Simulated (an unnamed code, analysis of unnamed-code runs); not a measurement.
# Charge state 0 of V_Cl in SrCl2 (Fm-3m), part 2 of 2

Wanted: the geometry of V_Cl at charge 0 in SrCl2 (Fm-3m), and the states that it brings. We take a cell of 48 host atoms with 1 Cl taken out.

unnamed code; plane-wave PAW DFT, PBE; relaxation and single points of a defect supercell.

So far: Starting point; Relaxation, PBE.

### 3. Levels and charges at this geometry

Level of this step: plane-wave PAW DFT, PBE; single point of a neutral defect supercell on the structure relaxed with PBE (unnamed code).

This run also reports how far each state near the gap is spread, and the spin density at the nuclei.

q0_M1.point/input.yaml reads:

```yaml
crystal:
  checkpoint: "../q0_M1.relax_smeared.run"
  host: checkpoint
basis:
  ecutwfc: 420
  xc_grid: 2
hamiltonian:
  xc: pbe
kpoints:
  mp_grid: { grid: [1, 1, 1] }
magnetization:
  spin_polarized: true
  initial_magnetization: 1
  spin_locking: { lock_magnetization: hard }
scf:
  occupations: { method: fermi_dirac, width: 0.01 }
  max_iter: 60
output:
  forces: true
  eigenvalues: true
  charged_corrections:
    epsilon: 2.88
    static_epsilon: 8.52
    defect_position: [0.5, 0.5, 0.25]
  eigenstates: { localisation: true }
  populations: true
  efg: {}
  band_densities: [{ bands: [v1, v1] }, { bands: [c1, c1] }]
  write_density: true
  write_potential: true
  volumetric_format: npy
checkpoint:
  read: "../q0_M1.relax_smeared.run"
  write: "../q0_M1.point.run"
  compress: false
  write_wavefunctions: false
  write_every: 100000
```

On the command line:

```console
$ dft run input.yaml --threads 4 --pin off --max-ram 7536MiB --backend cpu --events-out ev --progress --plain --runs-dir out
```

Numbers of over 12 decimals in the logs are rounded to 6 here.

The log of the run:

```text
[...]
crystal.checkpoint: the structure is that of <dir>, a `relax` run, at its step 4: its result, under pbe at a charge of 0 e; 47 atoms read, 0 with a starting moment; crystal.structure_sha256 for this input is
Sr: output.efg is read without spin–orbit coupling, which moves field gradients at and beside such atoms by some per cent and up to a factor of two; PAW files take it under magnetization.noncollinear and magnetization.spin_orbit
[...]
Crystal: 47 atoms, lattice volume = 1394.925 Å³
Basis set: ecut = 420 eV, 27211 PW (Γ), exchange–correlation on 180×180×180 points (8 copies of the dense FFT grid, shifted against one another)
Bands: 236, of which v1, the nominal top of the filled ones, is band 189 counted from 1 (188 counted from 0)
Symmetry: 1 space group operations
[...]
k-points: 1
[...]
Starting moments: Σ|m| = 1 μB on 47 of 47 sites; this step starts from the density that it was given
[...]
SCF iter   1: F=—  HF=-90287.771280 eV  |F-HF|=—  |Δ(HF+E_count)|=         —  Δρ=9.36e-7 (↑9.36e-7 ↓9.20e-7)  dr2=8.40e-8  dr2_m=1.32e-10  M=1.000 μB ∫|m|=1.021 μB  β_m=0.30  ethr=7.06e-11  ⟨swp⟩=5.0  Hψ=1199  notcnv=0
[...]
SCF iter   2: F=-90287.771280 eV  HF=-90287.771280 eV  |F-HF|=8.95e-8  |Δ(HF+E_count)|=   4.69e-8  Δρ=7.03e-7 (↑7.03e-7 ↓6.85e-7)  dr2=5.13e-8  dr2_m=7.65e-11  M=1.000 μB ∫|m|=1.021 μB  ethr=2.23e-11  ⟨swp⟩=8.0  Hψ=2522  notcnv=0
SCF 1 converged in 2 iterations: F = -90287.771280 eV  dr2 = 5.13e-8
[...]
SCF converged after 2 iterations
Magnetization: 1.0000 μB (189.0000 up, 188.0000 down)
Absolute magnetization: 1.0203 μB (∫|ρ↑−ρ↓|, with the PAW one-centre terms)
[...]
Per-site moments (μB) at R_I (Å): [(0.00132739, 1.250541), (0.00132765, 1.252868), (0.00134334, 1.252154), [... 44 left out ...]
Free energy (F): -90287.771280 eV
[...]
Internal energy: -90287.771280 eV  (E = F + TS)
E sigma→0 (E₀):  -90287.771280 eV
Fermi energy:    7.129126 (↑ 7.506339, ↓ 5.063391) eV
[...]
--- Forces (eV/Å), atoms counted from 1 ---
  atom   1  Sr    -0.00549458     0.00104424    -0.00899320
  atom   2  Sr    -0.00507062    -0.00270064    -0.00293342
  [... 4 atoms left out ...]
  atom   7  Sr    -0.00027532     0.00265565    -0.00056819
  [... 2 atoms left out ...]
  atom  10  Sr    -0.00023124    -0.00325019     0.00466982
  atom  11  Sr     0.00424445     0.00489029    -0.00394839
  [... 4 atoms left out ...]
  atom  16  Sr    -0.00517848     0.00053620     0.00265405
  [... 20 atoms left out ...]
  atom  37  Cl     0.00120479    -0.00521197     0.00422027
  atom  38  Cl    -0.00057082     0.00608881    -0.00330042
  [... 2 atoms left out ...]
  atom  41  Cl     0.00124060     0.00090053    -0.00885506
  [... 1 atom left out ...]
  atom  43  Cl    -0.00624107    -0.00186358    -0.00079277
  [... 2 atoms left out ...]
  atom  46  Cl    -0.00040155     0.00118125     0.00049543
  atom  47  Cl     0.00297800     0.00260238     0.00311179
  max |Σ_I F_I| component: 3.13e-5 eV/Å
--- PAW observables at the nuclei: V_zz in 10²¹ V/m², potentials from the cell's mean, atoms counted from 1 ---
  [... 12 lines on atoms farther from the defect left out ...]
  atom   7  Sr V_zz =    +2.159415   η = 0.0118   by run symmetry: allowed
            electrostatic potential = -5504.762484 V   contact ρ = 401063.351754 e/Å³   contact ρ_s (e/Å³): all electrons +1.354964, valence +1.348620
  [... 4 lines on atoms farther from the defect left out ...]
  atom  10  Sr V_zz =    +2.145980   η = 0.0464   by run symmetry: allowed
[...]
atom  11  Sr V_zz =    +2.126398   η = 0.0283   by run symmetry: allowed
[...]
atom  16  Sr V_zz =    +2.165505   η = 0.0259   by run symmetry: allowed
[...]
atom  37  Cl V_zz =    +1.160668   η = 0.1438   by run symmetry: allowed
[...]
atom  38  Cl V_zz =    +1.141139   η = 0.1580   by run symmetry: allowed
[...]
atom  41  Cl V_zz =    +1.136914   η = 0.2013   by run symmetry: allowed
[...]
atom  43  Cl V_zz =    +1.159701   η = 0.1336   by run symmetry: allowed
[...]
atom  46  Cl V_zz =    +1.152402   η = 0.1801   by run symmetry: allowed
[...]
atom  47  Cl V_zz =    +1.155822   η = 0.1983   by run symmetry: allowed
[...]
--- Band table (eV) ---
[...]
--- Löwdin populations: 47 sites ---
  site symbol       q [e]    m [muB]
     0     Sr      8.3534     0.0034
     1     Sr      8.3534     0.0034
  [... 4 atoms left out ...]
     6     Sr      8.4471     0.1219
  [... 2 atoms left out ...]
     9     Sr      8.4440     0.1182
    10     Sr      8.4428     0.1167
  [... 4 atoms left out ...]
    15     Sr      8.4447     0.1191
  [... 20 atoms left out ...]
    36     Cl      7.7307     0.0090
    37     Cl      7.7307     0.0090
  [... 2 atoms left out ...]
    40     Cl      7.7309     0.0089
  [... 1 atom left out ...]
    42     Cl      7.7307     0.0090
  [... 2 atoms left out ...]
    45     Cl      7.7308     0.0089
    46     Cl      7.7308     0.0089
  spilling = 0.008741 (of n_electrons = 377.000000)
--- Band densities, each state counted as filled ---
  window                                       electrons  max residual (eV)  cut levels
  bands: [v1, v1]                    1.000000 + 1.000000             1.3e-4           0
  bands: [c1, c1]                    1.000000 + 1.000000             9.2e-5           1
```

The job ended after 10 s (4 threads of Intel Xeon 6975P-C (Granite Rapids), shared host; peak memory 2.2 GiB).

From eigenstates.tsv, first k-point; energies on the run's zero. The participation number counts the atoms that a state is spread over, of 47; bands count from 0.

| spin | band | energy (eV) | occupation | participation | largest share on | share |
| --- | --- | --- | --- | --- | --- | --- |
| down | 182 | 2.458 | 1.00 | 12.6 | Cl20 | 0.12 |
| down | 183 | 2.460 | 1.00 | 18.4 | Cl28 | 0.08 |
| down | 184 | 2.461 | 1.00 | 18.4 | Cl29 | 0.08 |
| down | 185 | 2.677 | 1.00 | 30.9 | Cl39 | 0.04 |
| down | 186 | 2.678 | 1.00 | 30.4 | Cl35 | 0.04 |
| down | 187 | 2.678 | 1.00 | 30.8 | Cl44 | 0.04 |
| down | 188 | 7.438 | 0.00 | 19.2 | Sr7 | 0.09 |
| down | 189 | 8.229 | 0.00 | 41.9 | Sr7 | 0.04 |
| down | 190 | 8.229 | 0.00 | 41.9 | Sr7 | 0.04 |
| down | 191 | 8.230 | 0.00 | 41.5 | Sr6 | 0.04 |
| down | 192 | 8.363 | 0.00 | 34.7 | Sr7 | 0.06 |
| up | 183 | 2.457 | 1.00 | 18.3 | Cl28 | 0.08 |
| up | 184 | 2.458 | 1.00 | 18.2 | Cl29 | 0.09 |
| up | 185 | 2.675 | 1.00 | 30.9 | Cl39 | 0.04 |
| up | 186 | 2.675 | 1.00 | 30.3 | Cl35 | 0.04 |
| up | 187 | 2.675 | 1.00 | 30.8 | Cl44 | 0.04 |
| up | 188 | 6.820 | 1.00 | 11.2 | Sr7 | 0.14 |
| up | 189 | 8.195 | 0.00 | 44.9 | Sr7 | 0.04 |
| up | 190 | 8.218 | 0.00 | 41.4 | Sr7 | 0.04 |
| up | 191 | 8.218 | 0.00 | 41.5 | Sr7 | 0.04 |
| up | 192 | 8.221 | 0.00 | 40.7 | Sr11 | 0.04 |
| up | 193 | 8.806 | 0.00 | 25.1 | Sr7 | 0.08 |

Under PBE at the zone centre alone, the highest filled state is spin up, spread over 11 of 47 atoms, and the lowest empty one, 0.62 eV above it, is spin down, spread over 19 of 47 atoms.

Valence electrons by atom (Löwdin), nearest atoms first, with the excess over far atoms of the same element, which can also hold differences between inequivalent host sites (the log counts sites from 0):

| atom | distance from the centre (Å) | electrons | excess |
| --- | --- | --- | --- |
| Sr7 | 3.06 | 8.447 | 0.094 |
| Sr16 | 3.06 | 8.445 | 0.091 |
| Sr10 | 3.07 | 8.444 | 0.091 |
| Sr11 | 3.07 | 8.443 | 0.089 |
| Cl47 | 3.43 | 7.731 | 0.000 |
| Cl41 | 3.44 | 7.731 | 0.000 |
| Cl46 | 3.44 | 7.731 | 0.000 |
| Cl38 | 3.45 | 7.731 | 0.000 |

The atoms' spheres hold 0.20 of the 1 μB, none over 0.03 μB.

Isotropic hyperfine couplings from the contact spin densities (Fermi contact term with core polarisation, no dipolar part), the largest:

| atom | isotope | distance from the centre (Å) | contact spin density (e/Å³) | A (MHz) |
| --- | --- | --- | --- | --- |
| Sr7 | 87Sr | 3.06 | 1.35 | -39.0 |
| Sr16 | 87Sr | 3.06 | 1.31 | -37.7 |
| Sr10 | 87Sr | 3.07 | 1.29 | -37.1 |
| Sr11 | 87Sr | 3.07 | 1.26 | -36.3 |
| Cl37 | 35Cl | 3.45 | 0.510 | 33.2 |
| Cl43 | 35Cl | 3.45 | 0.509 | 33.1 |
| Cl38 | 35Cl | 3.45 | 0.508 | 33.0 |
| Cl46 | 35Cl | 3.44 | 0.506 | 32.9 |
| Cl47 | 35Cl | 3.43 | 0.506 | 32.9 |
| Cl41 | 35Cl | 3.44 | 0.503 | 32.7 |

Spin density in the ac plane at fractional y = 0.500, through the centre, with atoms of Sr and Cl within 0.45 Å of it.

Values in units of 1e-2 e/Å³, 13 rows by 16 columns, each cell a mean:
```
0.0 0.1 0.2 0.2 0.1 0.0 0.0 0.4 0.6 0.1 0.0 0.0 0.0 0.0 0.0 0.0
0.0 0.1 0.1 0.1 0.0 0.0 0.0 0.3 0.2 0.0 0.0 0.0 0.0 0.0 0.0 0.0
0.0 0.0 0.0 0.0 0.0 0.0 0.0 0.0 0.1 0.0 0.0 0.0 0.0 0.0 0.0 0.0
0.0 0.0 0.0 0.0 0.0 0.0 0.0 0.0 0.0 0.0 0.0 0.0 0.0 0.0 0.0 0.0
0.0 0.0 0.0 0.0 0.0 0.0 0.0 0.0 0.0 0.0 0.0 0.0 0.1 0.1 0.1 0.0
0.0 0.0 0.0 0.0 0.0 0.0 0.0 0.0 0.1 0.0 0.0 0.0 0.2 0.2 0.1 0.0
0.0 0.0 0.0 0.0 0.0 0.0 0.0 0.1 0.2 0.1 0.0 0.5 0.1 0.1 0.1 0.0
0.0 0.0 0.0 0.0 0.0 0.0 0.2 0.6 0.9 0.7 0.2 0.2 0.1 0.0 0.0 0.0
0.0 0.0 0.1 0.1 0.1 0.2 1.1 1.9 2.4 2.0 0.9 0.2 0.1 0.0 0.0 0.0
0.1 0.0 0.5 0.6 0.3 1.2 2.5 3.1 3.2 2.3 1.0 0.3 0.1 0.1 0.0 0.0
0.0 0.1 0.2 0.2 0.2 1.1 2.2 2.8 2.7 1.6 0.5 0.1 0.1 0.0 0.0 0.0
0.0 0.0 0.0 0.0 0.1 0.3 1.0 1.8 1.5 0.5 0.1 0.0 0.0 0.0 0.0 0.0
0.0 0.0 0.0 0.1 0.6 0.2 0.1 0.3 0.3 0.1 0.0 0.0 0.0 0.0 0.0 0.0
```
Columns run along a (12.2 Å), rows up along c (12.2 Å). Atoms in or near the plane, at fractional coordinates: Sr at (0.00, 0.50), Sr at (0.25, 0.25), Sr at (0.50, 0.00), Sr at (0.75, 0.75), Cl at (0.00, 0.75), Cl at (0.25, 0.50), Cl at (0.75, 0.00), Cl at (0.00, 0.25), Cl at (0.26, 0.00), Cl at (0.50, 0.75), Cl at (0.74, 0.49).

Valence density in the ac plane at fractional y = 0.500, through the centre, with atoms of Sr and Cl within 0.45 Å of it. It is the smooth field of the valence electrons, not physical close to the nuclei.

Ten even steps from '0' (0.0 e/Å³) to '9' (2.5 e/Å³), each cell a mean:
```
0000013655410028997200146454100000
0000001332100014542000124421000000
0000000000000000000000000000000000
1110000000000000011100000111000000
5531000000000001455310003676200014
2641000000000015536410039898300255
5520000000000026545200159995100255
3100000000000013431000024421000134
0000000000000000000000000000000000
1110000011100000000000000111000000
7741001255420000000000012453100015
7951013634520000000000136355200269
9720014646310000000000145454100389
3100012342100000000000134421000135
0000000000000000000000001000000000
1110000011100000000000000000000001
5531001368520000000000000000000024
2641004989830000000000000000000255
5520015999410000000000000000000255
3100002442000000000000000000000134
0000000000000000000000000000000000
0000000012110000011000000011000000
0000001356531001577410012454200000
0000002533631016989510136346200000
```
Columns run along a (12.2 Å), rows up along c (12.2 Å). Atoms in or near the plane, at fractional coordinates: Sr at (0.00, 0.50), Sr at (0.25, 0.25), Sr at (0.50, 0.00), Sr at (0.75, 0.75), Cl at (0.00, 0.75), Cl at (0.25, 0.50), Cl at (0.75, 0.00), Cl at (0.00, 0.25), Cl at (0.26, 0.00), Cl at (0.50, 0.75), Cl at (0.74, 0.49).

Electrostatic potential energy in the ac plane at fractional y = 0.500, through the centre, with atoms of Sr and Cl within 0.45 Å of it. With pseudopotentials it is smooth inside the atoms' cores, unlike the true potential.

Ten even steps from '0' (-73 eV) to '9' (9 eV), each cell a mean:
```
9999997434799872002799974347999999
9999999878999986457999987789999999
9999999999999998899999999999999999
9999999999999999999999999888899999
5679999999999999766899986324789997
2379999999999996323799861001799963
3589999999999985335899850015899853
8999999999999998779999875578999987
9999999999999999999999998999999999
8889999999999999999999999999999998
2368999865799999999999998667999975
0048997423589999999999974335899730
0279997434799999999999963347998710
6899998778999999999999986789999865
9999999999999999999999999999999988
9999999988889999999999999999999999
5689998632478999999999999999999997
2479986100178999999999999999999963
3689984001589999999999999999999853
8999987557899999999999999999999987
9999999899999999999999999999999999
9999999999999999888899999999999999
9999999864689998523689998656899999
9999998532489983000489984335899999
```
Columns run along a (12.2 Å; values clipped at the 3rd and 97th percentile), rows up along c (12.2 Å). Atoms in or near the plane, at fractional coordinates: Sr at (0.00, 0.50), Sr at (0.25, 0.25), Sr at (0.50, 0.00), Sr at (0.75, 0.75), Cl at (0.00, 0.75), Cl at (0.25, 0.50), Cl at (0.75, 0.00), Cl at (0.00, 0.25), Cl at (0.26, 0.00), Cl at (0.50, 0.75), Cl at (0.74, 0.49).

From the caveats of place-levels on the PBE run of this state at the zone centre alone, each cut to its opening words:

- charge 0 (1 μB): its only k-point is the zone centre, where a defect's energies can be off by tenths of an eV or more
- charge 0 (1 μB): flagged: stability check not made

### 4. Summary of results

```json
{
 "charge": "0",
 "total moment": "1.00 μB, locked in the input",
 "energy gained in the first finished relaxation of this state as set up": "0.21 eV, from the randomly displaced start",
 "largest displacement from the ideal sites": "0.09 Å",
 "atoms nearest to the centre": "Sr 3.06, Sr 3.06, Sr 3.07, Sr 3.07, Cl 3.43, Cl 3.44, Cl 3.44, Cl 3.45, Cl 3.45, Cl 3.45 Å",
 "highest filled state at the first k-point": "spin up, spread over 11 of 47 atoms",
 "lowest empty state at the first k-point": "0.62 eV above it, spin down, spread over 19 of 47 atoms",
 "largest contact hyperfine coupling": "-39 MHz (87Sr, Sr7)"
}
```

In words: At charge 0 the cell relaxes by 0.21 eV from its start (a figure that depends in part on that start) in its first finished relaxation; after the last one (PBE) atoms stand up to 0.09 Å from the ideal sites; at the first k-point the highest filled state is spread over 11 of 47 atoms and the lowest empty one lies 0.62 eV above it. place-levels (PBE) holds charge 0 at 1 μB, and puts (+1/0) at 4.47 eV above the valence top, with a gap of 5.24 eV. The energy fell by 0.208 eV from the randomly displaced start; against the sites as typed, Cl47 ends farthest off, by 0.09 Å, once the mean shift is taken out. Keep in mind: sampling at the zone centre alone can move energies of charged and open-shell states by tenths of an eV or more in cells of this size; PBE makes the gap too small and tends to spread out bound carriers.

[Logs are printed without paths, hosts, clocks, repeated set-up lines and the standing remarks that a program may print on its own settings, such as how far it seeks lower states.]

[Hosts, paths, dates, database ids (printed as entryN), source tags and the programs' standing remarks are cut or masked in the printed files.]

[A defect's name tells the site on which it was built; relaxed atoms can leave that site.]

[For some hosts the program warned that the k-mesh of the response run may be too coarse for force constants and the static dielectric constant; such warnings are not shown here.]
